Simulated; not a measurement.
# The (100) face of CsCl-type YZn (8-atom slab): surface electronic structure, part 2 of 3

Wanted: the bands by layer, the work function or ionisation potential, and valence spectra of the (100) face of CsCl-type YZn (8-atom slab).

DFT, LDA, plane-wave PAW, default files, scalar-relativistic.

So far. Step 2 (The crystal that the slab is cut from): At this lattice the functional leaves a pressure of -4.6 GPa, which narrows the bands against the functional's own equilibrium. At the Fermi level the DOS is 2.99 states/eV a cell, and on the broadened curves Y 4d holds 78 % of the total there.

## Step 3: Relaxing the atoms

System of this step: YZn. The cell holds 8 atoms: 4 Y and 4 Zn. Cell: a = 3.560 Å, b = 3.560 Å, c = 25.460 Å, α = 90.0°, β = 90.0°, γ = 90.0°. It derives from YZn. How the cell was made: stoichiometric; faces unlike. Regions: L1, 1 atom (1 Y); L2, 1 atom (1 Zn); L3, 1 atom (1 Y); mid, 2 atoms (1 Zn and 1 Y); rest, 3 atoms (2 Zn and 1 Y). Vacuum lies along c.

The cut or typed positions aren't at rest, and spectra shift with geometry, so the relaxation comes first. 3 atoms are held to stand for the bulk. A dipole correction cancels the field between unlike faces.

The input, input.yaml:

```yaml
crystal:
  lattice:
    - [3.56, 0.0, 0.0]
    - [0.0, 3.56, 0.0]
    - [0.0, 0.0, 25.46]
  atoms:
    - { symbol: "Y", position: [1.0, 1.0, 0.744697565] }
    - { symbol: Zn, position: [0.5, 0.5, 0.674783975] }
    - { symbol: "Y", position: [1.0, 1.0, 0.604870385] }
    - { symbol: Zn, position: [0.5, 0.5, 0.534956795] }
    - { symbol: "Y", position: [1.0, 1.0, 0.465043205] }
    - { symbol: Zn, position: [0.5, 0.5, 0.395129615] }
    - { symbol: "Y", position: [1.0, 1.0, 0.325216025] }
    - { symbol: Zn, position: [0.5, 0.5, 0.255302435] }
kpoints:
  mp_grid: { grid: [8, 8, 1] }
scf:
  occupations: { method: fermi_dirac, width: 0.05 }
  n_extra_bands: 8
hamiltonian:
  xc: lda
  pseudopotentials: { kind: paw }
output:
  forces: true
  write_potential: true
  volumetric_format: []
efield:
  axis: 3
  dipole_correction: true
relax:
  f_tol: 0.03
  max_steps: 45
  constraints: [{ sites: [5, 6, 7] }]
```

Launch:

```
$ dft run input.yaml --threads 4 --pin off --max-ram 8192MiB --backend cpu --events-out ev --progress --plain --runs-dir out
```

Numbers of over 12 decimals in the logs are rounded to 6 here.

What it wrote:

```text
[...]
Crystal: 8 atoms, lattice volume = 322.670 Å³
Basis set: ecut = 420 eV, 6297 PW (Γ)
Bands: 54, of which v1, the nominal top of the filled ones, is band 46 counted from 1 (45 counted from 0)
Symmetry: 8 space group operations
[...]
k-points: 15 of 64
[...]
SCF iter   1: F=—  HF=-27967.757083 eV  |F-HF|=—  |Δ(HF+E_count)|=         —  Δρ=6.73e-3  dr2=9.33e0  ethr=1.77e-3  p=0.011 e·Å  D=6.37e-3 V/Å  ΔV_dip=-0.16 eV  dr2_dipole=1.05e1  V_vac-E_F(+/−)=3.82/3.97 eV  ⟨swp⟩=9.5  Hψ=3254  notcnv=0
efield: sawtooth ramp at fractional position 0.9500 (placed from the atoms, in the widest stretch of the axis that holds none; the zero of the levels goes with the place), width 0.1000; the density the first Hamiltonian is built on has a dipole p = 0.011 e·Å; the dipole correction subtracts the counter field D = 6.37e-3 V/Å, which shifts the + side's vacuum level by -0.16 eV against the − side's; the planar-averaged density in the ramp window peaks in size at 3.0e-4 e/Å³
[...]
SCF iter   2: F=—  HF=-27967.686224 eV  |F-HF|=—  |Δ(HF+E_count)|=   7.09e-2  Δρ=4.99e-3  dr2=4.64e0  ethr=1.77e-3  p=0.126 e·Å  D=7.06e-2 V/Å  ΔV_dip=-1.80 eV  dr2_dipole=5.85e0  V_vac-E_F(+/−)=2.86/4.66 eV  ⟨swp⟩=2.4  Hψ=1028  notcnv=0  defer=1
[...]
SCF iter   8: F=-27967.618953 eV  HF=-27967.618958 eV  |F-HF|=5.02e-6  |Δ(HF+E_count)|=   2.20e-6  Δρ=3.60e-5  dr2=4.74e-6  ethr=2.45e-8  p=0.079 e·Å  D=4.40e-2 V/Å  ΔV_dip=-1.12 eV  dr2_dipole=2.98e-7  V_vac-E_F(+/−)=3.27/4.39 eV  ⟨swp⟩=11.9  Hψ=8204  notcnv=0
WARN: efield: at this solve's end the planar-averaged density reaches 2.30e-4 e/Å³ inside the ramp window [0.9107, 0.0893] (bound 1e-5 e/Å³); the window's nearer edge stands 4.23 Å from this solve's nearest atom along the axis. Its work functions, free energy, forces, stress, dipole, levels and responses can be off, and this figure does not tell by how much. The cell may have no vacuum along `efield.axis`. A short vacuum, a low `basis.ecutwfc` or `basis.ecutrho_ratio` and negative occupations (`scf.occupations.method`) can put density there. See the manual's quickstart, § The vacuum guard
SCF 1 converged in 8 iterations: F = -27967.618953 eV  dr2 = 4.74e-6
[...]
relax step   1: F+E_penalty+E_count = -27967.61895282 eV  Δ(F+E_penalty+E_count) = +0.000e0 eV  max|allowed force component| = 7.571e-1 eV/Å  Δτ_max = 0.0000 Å  (8 SCF iters, dr2 threshold 2.25e-5 eV, accepted)
[...]
iter 1 solved again at ethr=6.50e-4 eV; its pass at ethr=3.10e-3 eV (dr2=5.98e-1 eV) is discarded
SCF iter   1: F=—  HF=-27967.762967 eV  |F-HF|=—  |Δ(HF+E_count)|=         —  Δρ=3.89e-3  dr2=5.72e-1  ethr=6.50e-4  p=0.079 e·Å  D=4.40e-2 V/Å  ΔV_dip=-1.12 eV  dr2_dipole=7.20e-3  V_vac-E_F(+/−)=3.28/4.41 eV  ⟨swp⟩=1.1  Hψ=2575  notcnv=0
efield: sawtooth ramp at fractional position 0.9500 (handed on by an earlier solve), width 0.1000; the density the first Hamiltonian is built on has a dipole p = 0.079 e·Å; the dipole correction subtracts the counter field D = 4.40e-2 V/Å, which shifts the + side's vacuum level by -1.12 eV against the − side's; the planar-averaged density in the ramp window peaks in size at 1.4e-4 e/Å³
[...]
SCF iter   2: F=—  HF=-27967.736304 eV  |F-HF|=—  |Δ(HF+E_count)|=   2.67e-2  Δρ=2.86e-3  dr2=2.29e-1  ethr=6.22e-4  p=0.099 e·Å  D=5.56e-2 V/Å  ΔV_dip=-1.41 eV  dr2_dipole=2.03e-1  V_vac-E_F(+/−)=2.98/4.40 eV  ⟨swp⟩=2.9  Hψ=1605  notcnv=0
[...]
SCF iter   7: F=-27967.723461 eV  HF=-27967.723499 eV  |F-HF|=3.84e-5  |Δ(HF+E_count)|=   1.47e-6  Δρ=5.53e-5  dr2=3.32e-5  ethr=3.89e-8  p=0.081 e·Å  D=4.53e-2 V/Å  ΔV_dip=-1.15 eV  dr2_dipole=9.69e-6  V_vac-E_F(+/−)=3.24/4.39 eV  ⟨swp⟩=12.5  Hψ=8387  notcnv=0
[...]
SCF 2 converged in 7 iterations: F = -27967.723461 eV  dr2 = 3.32e-5
relax step   2: F+E_penalty+E_count = -27967.72346103 eV  Δ(F+E_penalty+E_count) = -1.045e-1 eV  max|allowed force component| = 3.236e-1 eV/Å  Δτ_max = 0.1945 Å  (7 SCF iters, dr2 threshold 3.58e-5 eV, accepted)
[...]
SCF iter  10: F=-27967.774523 eV  HF=-27967.774524 eV  |F-HF|=8.23e-7  |Δ(HF+E_count)|=   2.99e-7  Δρ=6.64e-6  dr2=6.87e-7  ethr=7.11e-9  p=0.081 e·Å  D=4.53e-2 V/Å  ΔV_dip=-1.15 eV  dr2_dipole=3.61e-7  V_vac-E_F(+/−)=3.23/4.39 eV  ⟨swp⟩=11.1  Hψ=6426  notcnv=0
[...]
SCF 3 converged in 10 iterations: F = -27967.774523 eV  dr2 = 6.87e-7
[...]
relax step   3: F+E_penalty+E_count = -27967.77452325 eV  Δ(F+E_penalty+E_count) = -5.106e-2 eV  max|allowed force component| = 1.133e-1 eV/Å  Δτ_max = 0.1947 Å  (10 SCF iters, dr2 threshold 6.55e-6 eV, accepted)
[...]
relax step   4: F+E_penalty+E_count = -27967.80422876 eV  Δ(F+E_penalty+E_count) = -2.971e-2 eV  max|allowed force component| = 3.707e-2 eV/Å  Δτ_max = 0.1939 Å  (10 SCF iters, dr2 threshold 1.58e-6 eV, accepted)
[...]
SCF iter  10: F=-27967.806315 eV  HF=-27967.806315 eV  |F-HF|=5.88e-9  |Δ(HF+E_count)|=   2.63e-8  Δρ=1.35e-6  dr2=1.17e-8  ethr=1.09e-10  p=0.080 e·Å  D=4.49e-2 V/Å  ΔV_dip=-1.14 eV  dr2_dipole=3.26e-10  V_vac-E_F(+/−)=3.23/4.37 eV  ⟨swp⟩=9.7  Hψ=5942  notcnv=0
[...]
SCF 5 converged in 10 iterations: F = -27967.806315 eV  dr2 = 1.17e-8
relax step   5: F+E_penalty+E_count = -27967.80631489 eV  Δ(F+E_penalty+E_count) = -2.086e-3 eV  max|allowed force component| = 1.591e-2 eV/Å  Δτ_max = 0.0720 Å  (10 SCF iters, accepted)
NSCF: frozen V_eff on 15 k-points
the band table was solved once a step of the walk had ended and its energy, with any forces and stress, was formed, with the checks that follow a solve (3414 applications of the Hamiltonian). They found nothing against the state; the energy, forces and stress were not computed again (output.eigenvalues in the input reference)
WARN: The output density's exchange-correlation potential varies sharply where the density is thin. Do not read a vacuum level from v_tot or v_xc, or from such a field of the output density. On a cell that repeats whose density bears no net charge and no dipole along the vacuum's axis use v_es (v_loc + v_h of the components); under efield.dipole_correction with no amplitude use v_es + v_field, which holds any externa [...]
SCF converged after 10 iterations
Free energy (F): -27967.806315 eV
[...]
Internal energy: -27967.730911 eV  (E = F + TS)
E sigma→0 (E₀):  -27967.768613 eV
Entropy (-TS):   -0.075404 eV (-9.425 meV/atom)
Fermi energy:    4.116857 eV
Dipole field:    D = 0.044913 V/Å  (p = 0.080088 e·Å, saw-weighted, corrected)
Work function:   Φ+ = 3.2255 eV   Φ− = 4.3699 eV
Levels:          The Fermi level and band energies are counted from a zero that moves with the ramp; work functions are not
Vacuum region:   at the solve's end the planar-averaged density reaches 7.11e-5 e/Å³ inside the ramp window [0.9107, 0.0893] (bound 1e-5 e/Å³)
[...]
--- Forces (eV/Å), atoms counted from 1 ---
  atom   1  Y     -0.00000000    -0.00000000    -0.00390112
  atom   2  Zn     0.00000000    -0.00000000     0.00378252
  atom   3  Y      0.00000000     0.00000000     0.00905896
  atom   4  Zn     0.00000000    -0.00000000     0.00376696
  atom   5  Y     -0.00000000     0.00000000    -0.01591250
  atom   6  Zn    -0.00000000     0.00000000    -0.14084681
  atom   7  Y     -0.00000000     0.00000000    -0.30992074
  atom   8  Zn     0.00000000     0.00000000     0.45336193
  max |Σ_I F_I| component: 6.11e-4 eV/Å
--- Band table (eV; the first three rows and the last of 15) ---
  k-point 0: bands = [... 42 lower, 3.6527, 3.9635, 4.0015, 4.1103, 4.1495, 4.3003, 4.5440, 5.3773, ... 4 higher]
  k-point 1: bands = [... 42 lower, 3.6965, 3.9426, 4.0352, 4.1144, 4.2203, 4.3466, 4.6713, 5.2453, ... 4 higher]
  k-point 2: bands = [... 42 lower, 3.2361, 3.4839, 4.1197, 4.1958, 4.2589, 4.4467, 4.7363, 5.1804, ... 4 higher]
  k-point 14: bands = [... 42 lower, 2.6497, 2.6497, 3.3591, 3.3591, 4.0035, 4.3160, 4.3649, 4.3649, ... 4 higher]
--- Relaxed structure (5 steps of the walk, 5 accepted, 0 SCFs on fresh bases) ---
  F+E_penalty+E_count = -27967.80631489 eV   max|allowed force component| = 1.591e-2 eV/Å
  atoms:
    - { symbol: Y, position: [1.000000, 1.000000, 0.719543] }
    - { symbol: Zn, position: [0.500000, 0.500000, 0.660024] }
    - { symbol: Y, position: [1.000000, 1.000000, 0.591256] }
    - { symbol: Zn, position: [0.500000, 0.500000, 0.524609] }
    - { symbol: Y, position: [1.000000, 1.000000, 0.459890] }
    - { symbol: Zn, position: [0.500000, 0.500000, 0.395129615] }
    - { symbol: Y, position: [1.000000, 1.000000, 0.325216025] }
    - { symbol: Zn, position: [0.500000, 0.500000, 0.255302435] }
```

It took 35 s on 4 threads of Arm Neoverse V1, shared host; peak memory 0.75 GiB; 2.3 min of CPU time.

Relaxation path:

```tsv
step	energy less that of the first step (eV)	largest force component (eV/Å)
1	0.0000	0.7571
2	-0.1045	0.3236
3	-0.1556	0.1133
4	-0.1853	0.0371
5	-0.1874	0.0159
```

Forces are held to the 8 operations that the run works with; a distortion that breaks them can't arise in this run.

The atoms that moved most (Å):

```tsv
atom	dx	dy	dz	length
Y1	0.000	0.000	-0.640	0.640
Zn2	0.000	0.000	-0.376	0.376
Y3	0.000	0.000	-0.347	0.347
Zn4	0.000	0.000	-0.263	0.263
Y5	0.000	0.000	-0.131	0.131
```

Numbers from this step:

```
free energy               : -27967.8063 eV
energy at zero smearing   : -27967.7686 eV
smearing term TS          : 0.07540 eV
Fermi energy              : 4.117 eV
symmetry operations       : 8
work function, upper face : 3.224 eV
work function, lower face : 4.370 eV
```

Moves this large partly reflect the lattice, which isn't this functional's own: the parent crystal stands at -4.6 GPa.

## Step 4: Bands by layer

This is the main run. States are solved along the surface zone's path and weighed by where they lie along the normal, since photoemission sees the top layers.

The input, input.yaml:

```yaml
crystal:
  lattice:
    - [3.56, 0.0, 0.0]
    - [0.0, 3.56, 0.0]
    - [0.0, 0.0, 25.46]
  atoms:
    - { symbol: "Y", position: [1.0, 1.0, 0.7195431917] }
    - { symbol: Zn, position: [0.5, 0.5, 0.6600235201] }
    - { symbol: "Y", position: [1.0, 1.0, 0.591256322] }
    - { symbol: Zn, position: [0.5, 0.5, 0.5246093327] }
    - { symbol: "Y", position: [1.0, 1.0, 0.4598900795] }
    - { symbol: Zn, position: [0.5, 0.5, 0.395129615] }
    - { symbol: "Y", position: [1.0, 1.0, 0.325216025] }
    - { symbol: Zn, position: [0.5, 0.5, 0.255302435] }
kpoints:
  mp_grid: { grid: [10, 10, 1] }
scf:
  occupations: { method: fermi_dirac, width: 0.05 }
  n_extra_bands: 8
hamiltonian:
  xc: lda
  pseudopotentials: { kind: paw }
output:
  forces: true
  write_potential: true
  volumetric_format: []
  efg: { contact_densities: true }
  dos:
    projected: true
    de: 0.05
    e_range: [-30, 12]
    method: { smearing: { sigma: 0.15, scheme: gaussian } }
  eigenstates:
    kpoints:
      - [0.5, 0.5, 0.0]
      - [0.475, 0.475, 0.0]
      - [0.45, 0.45, 0.0]
      - [0.425, 0.425, 0.0]
      - [0.4, 0.4, 0.0]
      - [0.375, 0.375, 0.0]
      # [... 40 more points ...]
      - [0.5, 0.42857143, 0.0]
      - [0.5, 0.46428571, 0.0]
    e_range: [-8.0, 4.0]
    unfold:
      supercell_matrix: [[1, 0, 0], [0, 1, 0], [0, 0, 1]]
      layers:
        axis: 3
        edges: [0.098193, 0.360173, 0.447565, 0.552435, 0.639827, 0.901807]
efield:
  axis: 3
  dipole_correction: true
```

What it wrote:

```text
[...]
Crystal: 8 atoms, lattice volume = 322.670 Å³
Basis set: ecut = 420 eV, 6297 PW (Γ)
Bands: 54, of which v1, the nominal top of the filled ones, is band 46 counted from 1 (45 counted from 0)
Symmetry: 8 space group operations
[...]
k-points: 21 of 100
[...]
SCF iter   1: F=—  HF=-27967.901502 eV  |F-HF|=—  |Δ(HF+E_count)|=         —  Δρ=6.28e-3  dr2=7.36e0  ethr=1.77e-3  p=0.015 e·Å  D=8.19e-3 V/Å  ΔV_dip=-0.21 eV  dr2_dipole=7.71e0  V_vac-E_F(+/−)=3.78/3.98 eV  ⟨swp⟩=10.1  Hψ=5259  notcnv=0
[...]
SCF iter  10: F=-27967.793077 eV  HF=-27967.793077 eV  |F-HF|=7.05e-8  |Δ(HF+E_count)|=   5.39e-8  Δρ=4.32e-6  dr2=7.25e-8  ethr=1.09e-10  p=0.080 e·Å  D=4.51e-2 V/Å  ΔV_dip=-1.15 eV  dr2_dipole=2.21e-10  V_vac-E_F(+/−)=3.22/4.37 eV  ⟨swp⟩=12.2  Hψ=9022  notcnv=0
[...]
SCF 1 converged in 10 iterations: F = -27967.793077 eV  dr2 = 7.25e-8
[...]
efield: sawtooth ramp at fractional position 0.9374 (kept from the solve that this one continues, or follows in the run), width 0.1000; the density the first Hamiltonian is built on has a dipole p = 0.080 e·Å; the dipole correction subtracts the counter field D = 4.51e-2 V/Å, which shifts the + side's vacuum level by -1.15 eV against the − side's; the planar-averaged density in the ramp window peaks in size at 1.2e-4 e/Å³
[...]
SCF converged after 10 iterations
Free energy (F): -27967.793077 eV
[...]
Internal energy: -27967.707439 eV  (E = F + TS)
E sigma→0 (E₀):  -27967.750258 eV
Entropy (-TS):   -0.085639 eV (-10.705 meV/atom)
Fermi energy:    4.105476 eV
Dipole field:    D = 0.045081 V/Å  (p = 0.080389 e·Å, saw-weighted, corrected)
Work function:   Φ+ = 3.2238 eV (in doubt: plateau slope 1.8e-2 eV/Å)   Φ− = 4.3745 eV
[...]
--- Forces (eV/Å), atoms counted from 1 ---
  atom   1  Y      0.00000000    -0.00000000     0.02174919
  atom   2  Zn    -0.00000000    -0.00000000    -0.02951115
  atom   3  Y      0.00000000     0.00000000     0.01917513
  atom   4  Zn     0.00000000    -0.00000000     0.01770291
  atom   5  Y      0.00000000     0.00000000     0.00041170
  atom   6  Zn    -0.00000000     0.00000000    -0.15273857
  atom   7  Y     -0.00000000     0.00000000    -0.31932632
  atom   8  Zn     0.00000000     0.00000000     0.44195738
  max |Σ_I F_I| component: 5.80e-4 eV/Å
[...]
atom   1  Y  V_zz =    +8.928369   η = 0.0000   by run symmetry: allowed
            electrostatic potential = -5708.890608 V   contact ρ = 441939.152766 e/Å³
  atom   2  Zn V_zz =    +1.288636   η = 0.0000   by run symmetry: allowed
            electrostatic potential = -3938.476307 V   contact ρ = 165770.074310 e/Å³
  atom   3  Y  V_zz =    +3.366367   η = 0.0000   by run symmetry: allowed
            electrostatic potential = -5709.561106 V   contact ρ = 441936.445649 e/Å³
  atom   4  Zn V_zz =    +0.174901   η = 0.0000   by run symmetry: allowed
            electrostatic potential = -3938.477453 V   contact ρ = 165768.610150 e/Å³
  atom   5  Y  V_zz =    +2.890040   η = 0.0000   by run symmetry: allowed
            electrostatic potential = -5709.663557 V   contact ρ = 441936.141941 e/Å³
  atom   6  Zn V_zz =    -0.713162   η = 0.0000   by run symmetry: allowed
            electrostatic potential = -3938.517032 V   contact ρ = 165768.227749 e/Å³
  atom   7  Y  V_zz =    -0.663501   η = 0.0000   by run symmetry: allowed
            electrostatic potential = -5709.271196 V   contact ρ = 441936.906047 e/Å³
  atom   8  Zn V_zz =    +2.479457   η = 0.0000   by run symmetry: allowed
            electrostatic potential = -3938.534770 V   contact ρ = 165773.308823 e/Å³
--- Band table (eV; the first three rows and the last of 21) ---
  k-point 0: bands = [... 42 lower, 3.6364, 3.9477, 3.9891, 4.0933, 4.1357, 4.2868, 4.5341, 5.3628, ... 4 higher]
  k-point 1: bands = [... 42 lower, 3.6742, 3.9445, 4.0136, 4.1004, 4.1805, 4.3205, 4.6178, 5.2716, ... 4 higher]
  k-point 2: bands = [... 42 lower, 3.5275, 3.7370, 4.0414, 4.1344, 4.2789, 4.3498, 4.7674, 5.1280, ... 4 higher]
  k-point 20: bands = [... 42 lower, 2.6310, 2.6310, 3.3404, 3.3404, 3.9813, 4.3012, 4.3380, 4.3380, ... 4 higher]
```

Elapsed: 41 s, on 4 threads; peak memory 1.1 GiB.

Numbers from this step:

```
free energy                                    : -27967.7931 eV
energy at zero smearing                        : -27967.7503 eV
smearing term TS                               : 0.08564 eV
Fermi energy                                   : 4.105 eV
share of occupied states in no projected shell : 0.0188 of the occupied states in the window
DOS at the Fermi level                         : 10.09 states/eV/cell
work function, upper face                      : 3.225 eV
work function, lower face                      : 4.374 eV
```

A(k,E), total over k along the path and E. Zero: Fermi level.

Ten even steps from '_' (0.3 eV⁻¹) to '@' (24.2 eV⁻¹), each cell a mean:
```
______..__..............................................____
____________........__________....____..............________
__................................................______..__
....________....::::::::::::::::................________....
__________....::..................__________......__________
................________________________________....____....
__....::::..______________________....____________........__
........____________________________________________........
....____________________________________________________....
____________________________________________________________
____________________________________________________________
__________________________________________..________________
____________________________________________________________
________________________________________..........__________
____________________________________________________________
____________________________________________________________
____________________________________________________________
____________________________________________________________
________________..................__________________________
========----------==============--------------------========
%%%%@@@@@@@@@@@@@@@@@@@@@@@@@@@@@@@@@@@@@@@@@@@@@@@@@@@@%%%%
::::::::::::::::::::::::::::::::::::::::::::::::::::::::::::
```
Columns: k along the path (Å⁻¹) from 0 to 3.01; rows upwards: E (eV) from -7.7 to 1.50.

(Part 2 of 3 ends here.)

[Logs are printed without paths, hosts, clocks, repeated set-up lines and the standing remarks that a program may print on its own settings, such as how far it seeks lower states.]

[Hosts, paths, dates, database ids (printed as entryN), source tags and the programs' standing remarks are cut or masked in the printed files.]

[Maps of the electrostatic potential energy from the program leave out the sawtooth potential of an applied field or a dipole correction, so their vacuum need not be flat; work functions include it.]
